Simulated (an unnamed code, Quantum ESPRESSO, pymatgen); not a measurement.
## How much do settings and programs move the PBEsol cell of Mo3Os?

The experiment: a structure determination of Mo3Os (Journal of Low Temperature Physics 57 529 1984; from the Crystallography Open Database) gives coordinates of symmetry Pm-3n and, in the standard setting, a = 4.9680 Å; the temperature isn't stated. Of 1 other database entry left by a screen for date, conditions and known doubts (one for each paper, copies merged, outliers from papers on other subjects dropped), 1 agrees within 0.3 % on the edges; its volume differs by +0.1 %. The calculations give a static lattice, without the thermal and zero-point expansion that the measured cell holds, so a cell somewhat smaller than measured can be the better one. Before PBEsol is judged against this, how far do numerical settings and the program move its result?

Method: plane-wave DFT, scalar-relativistic, without spin-orbit coupling; levels PBEsol, program as each step says, in the unnamed code.

## (1) Starting point

The structure is cubic, space group Pm-3n (No. 223). Conventional cell: a = 4.968 Å, b = 4.968 Å, c = 4.968 Å, α = 90.00°, β = 90.00°, γ = 90.00°. Nearest to Mo lie 2 Mo at 2.48 Å and 4 Os at 2.78 Å. Nearest to Os lie 12 Mo at 2.78 Å. Farther neighbours are not listed.

## (2) PBEsol, the base run

The work starts with PBEsol at the base settings of this series. The cutoff is 420 eV.

Input file input.yaml:

```yaml
crystal:
  lattice:
    - [4.968, 0.0, 0.0]
    - [0.0, 4.968, 0.0]
    - [0.0, 0.0, 4.968]
  atoms:
    - { symbol: Mo, position: [0.25, 0.0, 0.5] }
    - { symbol: Mo, position: [0.5, 0.75, 0.0] }
    - { symbol: Mo, position: [0.75, 0.0, 0.5] }
    - { symbol: Mo, position: [0.5, 0.25, 0.0] }
    - { symbol: Mo, position: [0.0, 0.5, 0.75] }
    - { symbol: Mo, position: [0.0, 0.5, 0.25] }
    - { symbol: Os, position: [0.0, 0.0, 0.0] }
    - { symbol: Os, position: [0.5, 0.5, 0.5] }
kpoints:
  mp_grid: { grid: [7, 7, 7] }
scf:
  occupations: { method: fermi_dirac, width: 0.05 }
hamiltonian:
  xc: pbesol
  pseudopotentials: { kind: paw, paw: { folder: soft_1 }, xc_functional: pbe }
relax:
  f_tol: 0.01
  max_steps: 60
  cell: { stress_tol: 0.02 }
output:
  forces: true
  stress: true
  write_density: true
  write_potential: true
  elf: true
  volumetric_format: npy
```

On the command line:

```sh
$ dft run input.yaml --threads 4 --pin off --max-ram 16384MiB --backend cpu --events-out ev --progress --plain --runs-dir out
```

Numbers of over 12 decimals in the logs are rounded to 6 here.

The program printed:

```text
Engine: dft, aarch64-unknown-linux-gnu
Pseudopotentials: kind: paw
Pseudopotential: Mo, paw, valence charge 14, recommended cutoff 420 eV (normal), soft_1/Mo.paw
Pseudopotential: Os, paw, valence charge 16, recommended cutoff 420 eV (normal), soft_1/Os.paw
Functional definition: PBEsol
  exchange = pbesol_x
  correlation = pbesol_c
Crystal: 8 atoms, lattice volume = 122.615 Å³
Basis set: ecut = 420 eV, 2373 PW (Γ), exchange–correlation on 72×72×72 points (8 copies of the dense FFT grid, shifted against one another)
Bands: 70, of which v1, the nominal top of the filled ones, is band 58 counted from 1 (57 counted from 0)
Symmetry: 48 space group operations
Space group: Pm-3n (ITA 223), of the structure as read, at distance tolerance 5.0e-5 Å
k-points: 20 of 343
Non-local potential: Mo, projectors of the file, l = 0: 3, l = 1: 2, l = 2: 2, l = 3: 1
Non-local potential: Os, projectors of the file, l = 0: 3, l = 1: 2, l = 2: 2, l = 3: 1
PAW form: soft (Blöchl's): semilocal exchange-correlation on the pseudo side does not see the compensation charge
PAW frozen core: Mo, regenerated for the run's functional, and the local potential with it (the file was generated under x = pbe(κ = 0.804, μ = 0.219515), c = pbe(β = 0.066725))
PAW frozen core: Os, regenerated for the run's functional, and the local potential with it (the file was generated under x = pbe(κ = 0.804, μ = 0.219515), c = pbe(β = 0.066725))
PAW one-centre angular grid: Mo, 590 points (default); XC on 64 Gauss nodes
PAW one-centre angular grid: Os, 590 points (default); XC on 64 Gauss nodes
Initial density: superposition of atomic densities (chi_scale 0.1, normalization cell, long waves kept (reshape's long-wave potential 0.00 eV rms))
Initial wavefunctions: pseudopotential atomic-orbital guess
Functional: x = pbesol(κ = 0.804, μ = 0.123457), c = pbesol(β = 0.046)
SCF iter   1: F=—  HF=-51895.867512 eV  |F-HF|=—  |Δ(HF+E_count)|=         —  Δρ=1.16e-1  dr2=2.32e1  ethr=3.10e-3  ⟨swp⟩=5.0  Hψ=4261  notcnv=0
preconditioner: auto → Kerker (q_TF=auto, 2.703 Å⁻¹)  [metal: Δε(μ)=0.029 eV  Ē_g=5.326 eV  σ=0.050 eV  W_gap=0.14  n_scr=32 (ndim 8)  ℏωp=24.2 eV  f_vac=0.000  D(μ)=7.96/eV (n_scr^D=80)]
SCF iter   2: F=—  HF=-51891.301168 eV  |F-HF|=—  |Δ(HF+E_count)|=    4.57e0  Δρ=6.32e-2  dr2=6.53e0  ethr=3.10e-3  ⟨swp⟩=2.0  Hψ=2560  notcnv=0  defer=50
SCF iter   3: F=—  HF=-51889.639949 eV  |F-HF|=—  |Δ(HF+E_count)|=    1.66e0  Δρ=9.37e-3  dr2=7.69e-2  ethr=3.10e-3  ⟨swp⟩=2.8  Hψ=2485  notcnv=0  defer=50
SCF iter   4: F=—  HF=-51889.638251 eV  |F-HF|=—  |Δ(HF+E_count)|=   1.70e-3  Δρ=2.92e-3  dr2=1.91e-2  ethr=6.63e-5  ⟨swp⟩=3.5  Hψ=2923  notcnv=0  defer=39
SCF iter   5: F=—  HF=-51889.635769 eV  |F-HF|=—  |Δ(HF+E_count)|=   2.48e-3  Δρ=7.40e-4  dr2=1.21e-3  ethr=1.64e-5  ⟨swp⟩=1.9  Hψ=1561  notcnv=0  defer=39
SCF iter   6: F=—  HF=-51889.635582 eV  |F-HF|=—  |Δ(HF+E_count)|=   1.87e-4  Δρ=7.20e-5  dr2=8.28e-6  ethr=1.04e-6  ⟨swp⟩=2.0  Hψ=1852  notcnv=0  defer=39
SCF iter   7: F=—  HF=-51889.635567 eV  |F-HF|=—  |Δ(HF+E_count)|=   1.49e-5  Δρ=5.68e-6  dr2=3.03e-8  ethr=8.62e-11  ⟨swp⟩=6.0  Hψ=8647  notcnv=0
SCF iter   8: F=-51889.635567 eV  HF=-51889.635567 eV  |F-HF|=3.58e-9  |Δ(HF+E_count)|=   4.92e-9  Δρ=1.37e-6  dr2=4.46e-9  ethr=2.61e-11  ⟨swp⟩=4.9  Hψ=7168  notcnv=0
SCF 1 converged in 8 iterations: F = -51889.635567 eV  dr2 = 4.46e-9
  greatest PAW one-centre occupation: 1.000 electrons in one spin orbital (limit 2), on the Os atom at site 7 (counted from 0), in its partial waves of l = 0
relax step   1: F+E_penalty+E_count = -51889.63556688 eV  Δ(F+E_penalty+E_count) = +0.000e0 eV  max|allowed force component| = 2.186e-18 eV/Å  Δτ_max = 0.0000 Å  P = -4.654 GPa  Ω = 122.615 Å³  (8 SCF iters, dr2 threshold 1.00e-7 eV, accepted)
[...]
relax step   2: F+E_penalty+E_count = -51889.51719120 eV  Δ(F+E_penalty+E_count) = +1.184e-1 eV  max|allowed force component| = 3.551e-17 eV/Å  Δτ_max = 0.0000 Å  P = +11.759 GPa  Ω = 116.579 Å³  energy of the carried Pulay correction = +1.541e-3 eV  (6 SCF iters, dr2 threshold 8.00e-7 eV, rejected (line search))
[...]
relax step   3: F+E_penalty+E_count = -51889.66366320 eV  Δ(F+E_penalty+E_count) = -2.810e-2 eV  max|allowed force component| = 1.753e-17 eV/Å  Δτ_max = 0.0000 Å  P = -0.282 GPa  Ω = 120.841 Å³  energy of the carried Pulay correction = +4.450e-4 eV  (8 SCF iters, accepted)
[...]
relax step   4: F+E_penalty+E_count = -51889.66378817 eV  Δ(F+E_penalty+E_count) = -1.250e-4 eV  max|allowed force component| = 2.718e-17 eV/Å  Δτ_max = 0.0000 Å  P = +0.008 GPa  Ω = 120.729 Å³  energy of the carried Pulay correction = +4.735e-4 eV  (6 SCF iters, dr2 threshold 1.99e-7 eV, accepted)
[...]
relax step   5: F+E_penalty+E_count = -51889.66334436 eV  Δ(F+E_penalty+E_count) = +4.438e-4 eV  max|allowed force component| = 2.725e-17 eV/Å  Δτ_max = 0.0000 Å  P = +0.009 GPa  Ω = 120.729 Å³  stress off target by 9.12e-3 GPa  SCF on the basis re-selected at this cell (its energy is not comparable with the rows above)  (8 SCF iters)
basis re-selected at this cell: Δ(F+E_penalty+E_count) = +4.438e-4 eV, ΔP = +0.002 GPa vs the last step (what re-selecting the basis moved, of the pressure what is left beyond the Pulay correction that the steps carried, after the strain that the cell walked since its last selection, with what the two solves' SCF thresholds leave and, on support functions, any second-order correction that the steps lacked; it is no m [...]
SCF converged after 8 iterations
Free energy (F): -51889.663344 eV
Harris-Foulkes:  -51889.663344 eV  (|F-HF|=2.18e-11)
Internal energy: -51889.604584 eV  (E = F + TS)
E sigma→0 (E₀):  -51889.633964 eV
Entropy (-TS):   -0.058761 eV (-7.345 meV/atom)
Fermi energy:    22.203215 eV
--- Per-component energies (eV) ---
  E_band       = -479.114653
  E_kinetic    = 3520.863696
  E_local      = -6559.917719  (includes V_loc(G=0)·N_el)
  E_nonlocal   = 1298.807632
  E_hartree    = 2270.382006
  E_xc         = -1518.620935
  E_vxc        = -1810.146724  (∫ρ·V_xc dr)
  E_paw        = -36755.464093  (= ΣΔE_a)
  E_vpaw       = -1469.486693  (= ΣTr[D̂ρ^β])
  E_aug_tail   = 0.001143  (compensation charges beyond the density's cutoff)
  E_ewald      = -14147.408108
  E_core_change = 1.751795  (= ΣΔE_core)
  E_smearing   = -0.058761  (= −TS)
  E_closure    = -0.000000  (closes the sum)
  Σ components = -51889.663344   (vs F -51889.663344, Δ=0.00e0)
--- Forces (eV/Å), atoms counted from 1 ---
  atom   1  Mo    -0.00000000    -0.00000000    -0.00000000
  atom   2  Mo    -0.00000000    -0.00000000     0.00000000
  atom   3  Mo     0.00000000     0.00000000     0.00000000
  atom   4  Mo     0.00000000     0.00000000    -0.00000000
  atom   5  Mo    -0.00000000    -0.00000000    -0.00000000
  atom   6  Mo     0.00000000     0.00000000     0.00000000
  atom   7  Os    -0.00000000     0.00000000     0.00000000
  atom   8  Os     0.00000000     0.00000000     0.00000000
  max |Σ_I F_I| component: 2.31e-18 eV/Å
--- Stress (GPa, compression-positive) ---
        0.009125      -0.000000       0.000000
       -0.000000       0.009125      -0.000000
        0.000000      -0.000000       0.009125
  P = ⅓ Tr σ = 0.0091 GPa (0.091 kbar)
--- Band table (eV; the first three rows and the last of 20) ---
  k-point 0: bands = [... 54 lower, 20.7616, 20.7616, 20.7616, 22.7154, 22.7154, 22.7154, 22.7524, 22.7524, ... 8 higher]
  k-point 1: bands = [... 54 lower, 20.6164, 21.0612, 21.0612, 22.1431, 22.6463, 22.6463, 22.6956, 22.7847, ... 8 higher]
  k-point 2: bands = [... 54 lower, 21.0387, 21.2506, 21.2506, 21.5248, 22.3720, 22.3720, 22.6082, 22.9191, ... 8 higher]
  k-point 19: bands = [... 54 lower, 21.4598, 21.4598, 22.2257, 22.2257, 22.7048, 23.2383, 23.5225, 23.5225, ... 8 higher]
--- Relaxed structure (4 steps of the walk, 3 accepted, 1 SCFs on fresh bases) ---
  F+E_penalty+E_count = -51889.66334436 eV   max|allowed force component| = 2.725e-17 eV/Å   (the final SCF, on the basis selected at the relaxed cell)
  cell:  # Å, volume = 120.7286 Å³
    - [4.942387, 0, 0]
    - [0, 4.942387, 0.0]
    - [0, 0.0, 4.942387]
  atoms:
    - { symbol: Mo, position: [0.25, 0, 0.5] }
    - { symbol: Mo, position: [0.5, 0.75, 0] }
    - { symbol: Mo, position: [0.75, 0, 0.5] }
    - { symbol: Mo, position: [0.5, 0.25, 0] }
    - { symbol: Mo, position: [0, 0.5, 0.75] }
    - { symbol: Mo, position: [0, 0.5, 0.25] }
    - { symbol: Os, position: [0, 0, 0] }
    - { symbol: Os, position: [0.5, 0.5, 0.5] }
```

It took 18 s on 4 threads of Arm Neoverse V1, shared host; peak memory 0.61 GiB.

The PAW files were generated with PBE; the program regenerates their frozen core and local potential for this functional.

The steps of the relaxation:

```
step  energy less that of the first step (eV)  largest force component (eV/Å)  pressure (GPa)  volume (Å³)
   1                                   0.0000                          0.0000           -4.65       122.62
   2                                   0.1184                          0.0000           11.76       116.58
   3                                  -0.0281                          0.0000           -0.28       120.84
   4                                  -0.0282                          0.0000            0.01       120.73
  5*                                  -0.0278                          0.0000            0.01       120.73
```

Relaxation steps marked * repeat the geometry before them on a plane-wave basis chosen anew for their cell, so energy and pressure can jump there. Relaxation step 2 was tried and not accepted.

Forces are held to the 48 operations that the run works with; a distortion that breaks them can't arise in this run.

```
conventional cell, symmetrised  before  after  change
                         a (Å)   4.968  4.942  -0.5 %
                         b (Å)   4.968  4.942  -0.5 %
                         c (Å)   4.968  4.942  -0.5 %
              volume (Å³/atom)   15.33  15.09  -1.5 %
```

The relaxed structure:

```xyz
8
Lattice="4.9424 0.0000 0.0000 0.0000 4.9424 0.0000 0.0000 0.0000 4.9424" Properties=species:S:1:pos:R:3 pbc="T T T"
Mo    1.2356    0.0000    2.4712
Mo    2.4712    3.7068    0.0000
Mo    3.7068    0.0000    2.4712
Mo    2.4712    1.2356    0.0000
Mo    0.0000    2.4712    3.7068
Mo    0.0000    2.4712    1.2356
Os    0.0000    0.0000    0.0000
Os    2.4712    2.4712    2.4712
```

Conventional cell: a = 4.9424 Å (-0.52 %); volume 15.091 Å³ an atom.

PBEsol: volume error -1.5 %.

## (3) PBEsol, cutoff 600 eV

This run takes the base input with another plane-wave cutoff. Stress converges more slowly with the basis than energy does, so cells feel a low cutoff first.

Edit input.yaml of step 2 so:

```diff
@@ -28,5 +28,3 @@
   stress: true
-  write_density: true
-  write_potential: true
-  elf: true
-  volumetric_format: npy
+basis:
+  ecutwfc: 600
```

The program printed:

```text
[...]
Crystal: 8 atoms, lattice volume = 122.615 Å³
Basis set: ecut = 600 eV, 4067 PW (Γ), exchange–correlation on 80×80×80 points (8 copies of the dense FFT grid, shifted against one another)
Bands: 70, of which v1, the nominal top of the filled ones, is band 58 counted from 1 (57 counted from 0)
Symmetry: 48 space group operations
[...]
k-points: 20 of 343
[...]
cell:  # Å, volume = 120.7228 Å³
    - [4.942308, 0, 0.0]
    - [0, 4.942308, 0]
    - [0.0, 0, 4.942308]
  atoms:
    - { symbol: Mo, position: [0.25, 0, 0.5] }
    - { symbol: Mo, position: [0.5, 0.750000, 0] }
    - { symbol: Mo, position: [0.75, 0, 0.5] }
    - { symbol: Mo, position: [0.5, 0.25, 0] }
    - { symbol: Mo, position: [0, 0.5, 0.75] }
    - { symbol: Mo, position: [0, 0.5, 0.25] }
    - { symbol: Os, position: [0, 0, 0] }
    - { symbol: Os, position: [0.5, 0.5, 0.5] }
[key lines of the parts left out:]
SCF converged after 8 iterations
Free energy (F): -51889.671053 eV
Fermi energy:    22.204268 eV
P = ⅓ Tr σ = 0.0074 GPa (0.074 kbar)
```

Elapsed: 23 s, on 4 threads; peak memory 0.76 GiB.

Conventional cell: a = 4.9423 Å (-0.52 %); volume 15.090 Å³ an atom.

PBEsol, cutoff 600 eV: volume error -1.5 %, against -1.5 % for PBEsol; the edges move by 0.00 % at most.

## (4) PBEsol, k-mesh 9×9×9

This run takes the base input with another k-mesh, to see whether the cell has converged in Brillouin-zone sampling.

Edit input.yaml of step 3 so:

```diff
@@ -15,3 +15,3 @@
 kpoints:
-  mp_grid: { grid: [7, 7, 7] }
+  mp_grid: { grid: [9, 9, 9] }
 scf:
@@ -28,3 +28 @@
   stress: true
-basis:
-  ecutwfc: 600
```

The program printed:

```text
[...]
Crystal: 8 atoms, lattice volume = 122.615 Å³
Basis set: ecut = 420 eV, 2373 PW (Γ), exchange–correlation on 72×72×72 points (8 copies of the dense FFT grid, shifted against one another)
Bands: 70, of which v1, the nominal top of the filled ones, is band 58 counted from 1 (57 counted from 0)
Symmetry: 48 space group operations
[...]
k-points: 35 of 729
[...]
cell:  # Å, volume = 120.7714 Å³
    - [4.942971, 0, 0.0]
    - [0, 4.942971, 0]
    - [0, 0, 4.942971]
  atoms:
    - { symbol: Mo, position: [0.25, 0, 0.5] }
    - { symbol: Mo, position: [0.5, 0.75, 0] }
    - { symbol: Mo, position: [0.75, 0, 0.5] }
    - { symbol: Mo, position: [0.5, 0.25, 0] }
    - { symbol: Mo, position: [0, 0.5, 0.75] }
    - { symbol: Mo, position: [0, 0.5, 0.25] }
    - { symbol: Os, position: [0, 0, 0] }
    - { symbol: Os, position: [0.5, 0.5, 0.5] }
[key lines of the parts left out:]
SCF converged after 8 iterations
Free energy (F): -51889.640974 eV
Fermi energy:    22.198714 eV
P = ⅓ Tr σ = 0.0086 GPa (0.086 kbar)
```

The job ended after 25 s (4 threads; peak memory 0.68 GiB; 98 s of CPU time).

Conventional cell: a = 4.9430 Å (-0.50 %); volume 15.096 Å³ an atom.

PBEsol, k-mesh 9×9×9: volume error -1.5 %, against -1.5 % for PBEsol; the edges move by 0.01 % at most.

## (5) PBEsol, norm-conserving

Norm-conserving potentials replace PAW as a check on the core treatment; they need a much higher cutoff.

Edit input.yaml of step 4 so:

```diff
@@ -15,3 +15,3 @@
 kpoints:
-  mp_grid: { grid: [9, 9, 9] }
+  mp_grid: { grid: [7, 7, 7] }
 scf:
@@ -20,3 +20,3 @@
   xc: pbesol
-  pseudopotentials: { kind: paw, paw: { folder: soft_1 }, xc_functional: pbe }
+  pseudopotentials: { kind: nc }
 relax:
```

The program printed:

```text
[...]
Crystal: 8 atoms, lattice volume = 122.615 Å³
Basis set: ecut = 1088.45545 eV, 9939 PW (Γ), exchange–correlation on 108×108×108 points (8 copies of the dense FFT grid, shifted against one another)
Bands: 70, of which v1, the nominal top of the filled ones, is band 58 counted from 1 (57 counted from 0)
Symmetry: 48 space group operations
[...]
k-points: 20 of 343
[...]
cell:  # Å, volume = 120.8145 Å³
    - [4.943559, 0, 0]
    - [0, 4.943559, 0]
    - [0, 0, 4.943559]
  atoms:
    - { symbol: Mo, position: [0.25, 0, 0.5] }
    - { symbol: Mo, position: [0.5, 0.750000, 0] }
    - { symbol: Mo, position: [0.750000, 0, 0.5] }
    - { symbol: Mo, position: [0.5, 0.25, 0] }
    - { symbol: Mo, position: [0, 0.5, 0.750000] }
    - { symbol: Mo, position: [0, 0.5, 0.25] }
    - { symbol: Os, position: [0, 0, 0] }
    - { symbol: Os, position: [0.5, 0.5, 0.5] }
[key lines of the parts left out:]
SCF converged after 4 iterations
Free energy (F): -16979.525270 eV
Fermi energy:    22.466436 eV
P = ⅓ Tr σ = -0.0093 GPa (-0.093 kbar)
```

It took 53 s on 4 threads; peak memory 1.2 GiB.

Conventional cell: a = 4.9436 Å (-0.49 %); volume 15.102 Å³ an atom.

PBEsol, norm-conserving: volume error -1.5 %, against -1.5 % for PBEsol; the edges move by 0.02 % at most.

[end of part 1 of 2]

[Logs are printed without paths, hosts, clocks, repeated set-up lines and the standing remarks that a program may print on its own settings, such as how far it seeks lower states.]

[Hosts, paths, dates, database ids (printed as entryN), source tags and the programs' standing remarks are cut or masked in the printed files.]

[Quantum ESPRESSO's closing line is left out.]

[This study's Quantum ESPRESSO runs used version 7.5.]
